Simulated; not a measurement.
# Computing U for Eu and Ni in EuNiGe3, part 2 of 2

Aim: a Hubbard U for Eu and Ni in EuNiGe3 from linear response.

functionals named at each step; plane waves, collinear spin, no spin–orbit coupling.

So far. Step 4 (PBE, one cell): U on Eu is 6.17 eV. All images of the site are shifted together here, so the value is not converged.

**5. PBE, q-mesh 2×2×2**

Level of this step: PBE with U on Eu f by linear response and U on Ni d by linear response.

A mesh of wavevectors stands for a supercell in which the shifted site is farther from its images.

The input, input.yaml:

```yaml
crystal:
  lattice:
    - [-2.16576158, 2.16576158, 4.90647987]
    - [2.16576158, -2.16576158, 4.90647987]
    - [2.16576158, 2.16576158, -4.90647987]
  atoms:
    - { symbol: Eu, position: [0.00163299, 0.00163299, 0.0], spin: 7.6 }
    - { symbol: Ni, position: [0.34593768, 0.34593768, 0.0] }
    - { symbol: Ge, position: [0.24737291, 0.74737291, 0.5] }
    - { symbol: Ge, position: [0.74737291, 0.24737291, 0.5] }
    - { symbol: Ge, position: [0.58318451, 0.58318451, 0.0] }
magnetization:
  spin_polarized: true
kpoints:
  mp_grid: { grid: [10, 10, 10] }
hamiltonian:
  xc: pbe
  hubbard:
    sites:
      - { species: Eu, l: f, u_eff: linear-response }
      - { species: Ni, l: d, u_eff: linear-response }
    lr: { qmesh: [2, 2, 2] }
scf:
  occupations: { method: fermi_dirac, width: 0.1 }
output:
  eigenvalues: true
```

Launch:

```bash
$ dft run input.yaml --threads 2 --pin off --max-ram 5120MiB --backend cpu --events-out ev --progress --plain --runs-dir out
```

Numbers of over 12 decimals in the logs are rounded to 6 here.

The log of the run:

```text
Eu: projections on atomic orbitals take those of the free atom [Kr 4d10] 4f7 5s2 5p6 5d0 6s2, of charge +0.00 (hamiltonian.pseudopotentials.projection_atoms); the dataset's partial waves leave at most 1.0e-3 of an orbital's norm unspanned inside its sphere
Ni: projections on atomic orbitals take those of the free atom [Ne] 3s2 3p6 3d8 4s2, of charge +0.00 (hamiltonian.pseudopotentials.projection_atoms); the dataset's partial waves leave at most 1.6e-6 of an orbital's norm unspanned inside its sphere
Ge: projections on atomic orbitals take those of the free atom [Ar] 3d10 4s2 4p2, of charge +0.00 (hamiltonian.pseudopotentials.projection_atoms); the dataset's partial waves leave at most 1.2e-6 of an orbital's norm unspanned inside its sphere
Engine: dft, aarch64-unknown-linux-gnu
Pseudopotentials: kind: paw
Pseudopotential: Eu, paw, valence charge 17, recommended cutoff 420 eV (normal), Eu.paw
Pseudopotential: Ni, paw, valence charge 18, recommended cutoff 420 eV (normal), Ni.paw
Pseudopotential: Ge, paw, valence charge 14, recommended cutoff 420 eV (normal), Ge.paw
Functional definition: PBE
  parameter kappa = 0.804
  parameter beta = 0.066725
  exchange = pbe_x(kappa = kappa, mu = beta*pi^2/3)
  correlation = pbe_c(beta = beta)
davidson cushion auto → off  (block headroom 8 ≥ Hubbard manifold empty extent 5; pin scf.eigensolver.cushion to override)
LR-U cycle 1: input U_eff = [0.000, 0.000] eV
Crystal: 5 atoms, lattice volume = 92.056 Å³
Basis set: ecut = 420 eV, 1761 PW (Γ)
Bands: 51, of which v1, the nominal top of the filled ones, is band 39 counted from 1 (38 counted from 0)
Symmetry: 8 space group operations
Space group: I4mm (ITA 107), of the structure as read, at distance tolerance 4.5e-5 Å
[...]
SCF iter  23: F=—  HF=-27493.890976 eV  |F-HF|=—  |Δ(HF+E_count)|=   2.85e-9  Δρ=5.32e-7 (↑5.32e-7 ↓4.37e-7)  dr2=6.23e-10  dr2_m=3.39e-11  M=6.708 μB ∫|m|=6.956 μB  β_m=0.77  ethr=9.43e-12  ⟨swp⟩=3.0  Hψ=19402  notcnv=0
SCF iter  24: F=—  HF=-27493.890976 eV  |F-HF|=—  |Δ(HF+E_count)|=  7.28e-12  Δρ=2.99e-7 (↑2.99e-7 ↓2.03e-7)  dr2=1.52e-10  dr2_m=1.43e-11  M=6.708 μB ∫|m|=6.956 μB  β_m=0.83  ethr=1.94e-12 (applied; sched 1.00e-12)  ⟨swp⟩=2.1  Hψ=18421  notcnv=0
SCF iter  25: F=—  HF=-27493.890976 eV  |F-HF|=—  |Δ(HF+E_count)|=  1.09e-11  Δρ=2.15e-7 (↑2.15e-7 ↓1.86e-7)  dr2=1.03e-10  dr2_m=5.36e-12  M=6.708 μB ∫|m|=6.956 μB  β_m=0.91  ethr=1.92e-12 (applied; sched 1.00e-12)  ⟨swp⟩=2.0  Hψ=18397  notcnv=0
SCF iter  26: F=—  HF=-27493.890976 eV  |F-HF|=—  |Δ(HF+E_count)|=  3.64e-12  Δρ=9.63e-8 (↑9.63e-8 ↓2.89e-8)  dr2=1.11e-11  dr2_m=1.82e-12  M=6.708 μB ∫|m|=6.956 μB  β_m=0.74  ethr=1.92e-12 (applied; sched 1.00e-12)  ⟨swp⟩=2.0  Hψ=18397  notcnv=0
SCF iter  27: F=-27493.890976 eV  HF=-27493.890976 eV  |F-HF|=7.28e-12  |Δ(HF+E_count)|=  7.28e-12  Δρ=6.10e-8 (↑6.10e-8 ↓1.79e-8)  dr2=4.28e-12  dr2_m=7.27e-13  M=6.708 μB ∫|m|=6.956 μB  ethr=1.92e-12 (applied; sched 1.00e-12)  ⟨swp⟩=2.0  Hψ=18397  notcnv=0
SCF 1 converged in 27 iterations: F = -27493.890976 eV  dr2 = 4.28e-12
[...]
LR-U reference ψ shed before the perturbed-orbit SCFs — 0.28 GiB of wavefunction and exchange-operator storage released
NSCF: frozen V_eff on 102 k-points
NSCF: frozen V_eff on 564 k-points
DFPT response loops at q = (0, -0.5, 0) (fractional): preconditioner auto → Kerker (q_TF=auto, 2.648 Å⁻¹) (partly filled bands, converged f_vac=0.000); β = 1.00, the filter's whole step (`scf.mixing.beta` (0.30) is not read by the response loops under this deck's `scf.mixing.preconditioner`; to damp them name `kerker` or `kerker_dos`, under which they read `scf.mixing.beta`, and type it under 1.00, their step now; both keys bind the ground state too); Broyden in place of MSR1
```

It took 13 min on 2 threads of Arm Neoverse V2, shared host; peak memory 3.5 GiB.

The run was stopped unfinished when the time set aside for it ran out, so what it printed is not taken as a result.

**6. PBE, one cell**

This input is changed on purpose, to see how the response run answers a poor choice.

Changes to input.yaml since step 5:

```diff
@@ -14,3 +14,3 @@
 kpoints:
-  mp_grid: { grid: [10, 10, 10] }
+  mp_grid: { grid: [13, 13, 13] }
 hamiltonian:
@@ -21,5 +21,6 @@
       - { species: Ni, l: d, u_eff: linear-response }
-    lr: { qmesh: [2, 2, 2] }
+    lr: { d_alpha: 0.0001, dr2_threshold: 1.0e-06 }
 scf:
   occupations: { method: fermi_dirac, width: 0.1 }
+  max_iter: 100
 output:
```

The log of the run:

```text
Eu: projections on atomic orbitals take those of the free atom [Kr 4d10] 4f7 5s2 5p6 5d0 6s2, of charge +0.00 (hamiltonian.pseudopotentials.projection_atoms); the dataset's partial waves leave at most 1.0e-3 of an orbital's norm unspanned inside its sphere
Ni: projections on atomic orbitals take those of the free atom [Ne] 3s2 3p6 3d8 4s2, of charge +0.00 (hamiltonian.pseudopotentials.projection_atoms); the dataset's partial waves leave at most 1.6e-6 of an orbital's norm unspanned inside its sphere
Ge: projections on atomic orbitals take those of the free atom [Ar] 3d10 4s2 4p2, of charge +0.00 (hamiltonian.pseudopotentials.projection_atoms); the dataset's partial waves leave at most 1.2e-6 of an orbital's norm unspanned inside its sphere
Engine: dft, aarch64-unknown-linux-gnu
Pseudopotentials: kind: paw
Pseudopotential: Eu, paw, valence charge 17, recommended cutoff 420 eV (normal), Eu.paw
Pseudopotential: Ni, paw, valence charge 18, recommended cutoff 420 eV (normal), Ni.paw
Pseudopotential: Ge, paw, valence charge 14, recommended cutoff 420 eV (normal), Ge.paw
Functional definition: PBE
  parameter kappa = 0.804
  parameter beta = 0.066725
  exchange = pbe_x(kappa = kappa, mu = beta*pi^2/3)
  correlation = pbe_c(beta = beta)
davidson cushion auto → off  (block headroom 8 ≥ Hubbard manifold empty extent 5; pin scf.eigensolver.cushion to override)
LR-U cycle 1: input U_eff = [0.000, 0.000] eV
Crystal: 5 atoms, lattice volume = 92.056 Å³
Basis set: ecut = 420 eV, 1761 PW (Γ)
Bands: 51, of which v1, the nominal top of the filled ones, is band 39 counted from 1 (38 counted from 0)
[...]
orbit [1]: n₀ = 8.8746, χ₀ = -0.4662 eV⁻¹, χ = -0.6804 eV⁻¹, U = 0.027 eV (written back: yes)
Signs of the perturbation — the screened responses to the two lie 180.00 % off their mean on orbit [1]
[...]
spin=Collinear: Kerker preconditioning applied to the charge; magnetization (m = ρ↑ − ρ↓) channel mixes plain (no charge-response kernel on spin).
[...]
Step cancelled. What follows is not a result of the run: it is the report of the last solve that finished, which converged after 3 SCF iterations.
Magnetization: 6.7149 μB (41.8574 up, 35.1426 down)
Absolute magnetization: 6.9535 μB (∫|ρ↑−ρ↓|, with the PAW one-centre terms)
Spin contamination: 0.1463 ħ² per cell (⟨S²⟩ above its minimum at these occupations)
Per-site moments (μB) at R_I (Å): [(6.667653, 1.305839), (-0.029252, 0.960339), (-0.014833, 0.978419), (-0.014833, 0.978419), (-0.012442, 0.960339)]
Free energy (F): -27493.892801 eV
Harris-Foulkes:  -27493.892801 eV  (|F-HF|=3.80e-8)
Internal energy: -27493.789967 eV  (E = F + TS)
E sigma→0 (E₀):  -27493.841384 eV
Entropy (-TS):   -0.102834 eV (-20.567 meV/atom)
Fermi energy:    13.405444 eV
--- Per-component energies (eV) ---
  E_band       = -589.854045
  E_kinetic    = 977.317689
  E_local      = -12570.857103  (includes V_loc(G=0)·N_el)
  E_nonlocal   = 2352.814737
  E_hartree    = 5420.365985
  E_xc         = -494.383915
  E_vxc        = -513.492214  (∫ρ·V_xc dr)
  E_paw        = -14070.776234  (= ΣΔE_a)
  E_vpaw       = -1676.360371  (= ΣTr[D̂ρ^β])
  E_aug_tail   = 0.001452  (compensation charges beyond the density's cutoff)
  E_ewald      = -9108.271691
  E_smearing   = -0.102834  (= −TS)
  E_closure    = -0.000887  (closes the sum)
  Σ components = -27493.892801   (vs F -27493.892801, Δ=0.00e0)
  E_U(N_0), held occupations = 0.000000000 eV
End of that report.
Error: SIGTERM received: cancelled by the caller after 11 completed SCF iterations
[key lines of the parts left out:]
Converged-ψ floor refinement (derivative, response, wavefunction or occupation consumer): ⟨swp⟩=3.1  Hψ=43391  notcnv=0
```

Elapsed: 9.4 min, on 2 threads; peak memory 2 GiB.

The run was stopped unfinished when the time set aside for it ran out, so what it printed is not taken as a result. The fault in the input: a tiny perturbation under a loose threshold.

**7. Comparison**

4 further runs (PBE, shifted q-mesh 2×2×2, PBE, one cell, self-consistent, PBE, q-mesh 2×2×2, ortho-atomic projectors and PBE, q-mesh 2×2×2, atomic projectors) did not converge, ran out of time or were refused, and are not shown.

```tsv
run	k-mesh	state of the response	U(Eu) (eV)	U(Ni) (eV)	largest moment at that U (μB)	CPU time
PBE	13×13×13	-	0	0	6.67	5.6 min
PBE, one cell	9×9×9	chosen order	6.17	8.93	6.88	9.6 min
```

**8. Summary of results**

| Item | Value |
| --- | --- |
| U(Eu) | 6.17 eV |

What this shows: Linear response puts U for Eu in EuNiGe3 at 6.2 eV (PBE, one cell); no second recipe is at hand, so this account does not test its convergence. On one cell a shifted site acts on its own images, and only a mesh of wavevectors or a supercell can show how far that value is converged. The magnetic states on which the responses were measured: chosen order; 1 start finished among the 2 run to choose the order.

[Logs and program files are shortened in this print: banners, set-up blocks, solver, clock and traceback lines can be left out without a mark of their own.]

[Logs are printed without paths, hosts, clocks, repeated set-up lines and the standing remarks that a program may print on its own settings, such as how far it seeks lower states.]

[Hosts, paths, dates, database ids (printed as entryN), source tags and the programs' standing remarks are cut or masked in the printed files.]

[Where a cell is said to come from a database of computed structures, the database is the Materials Project.]
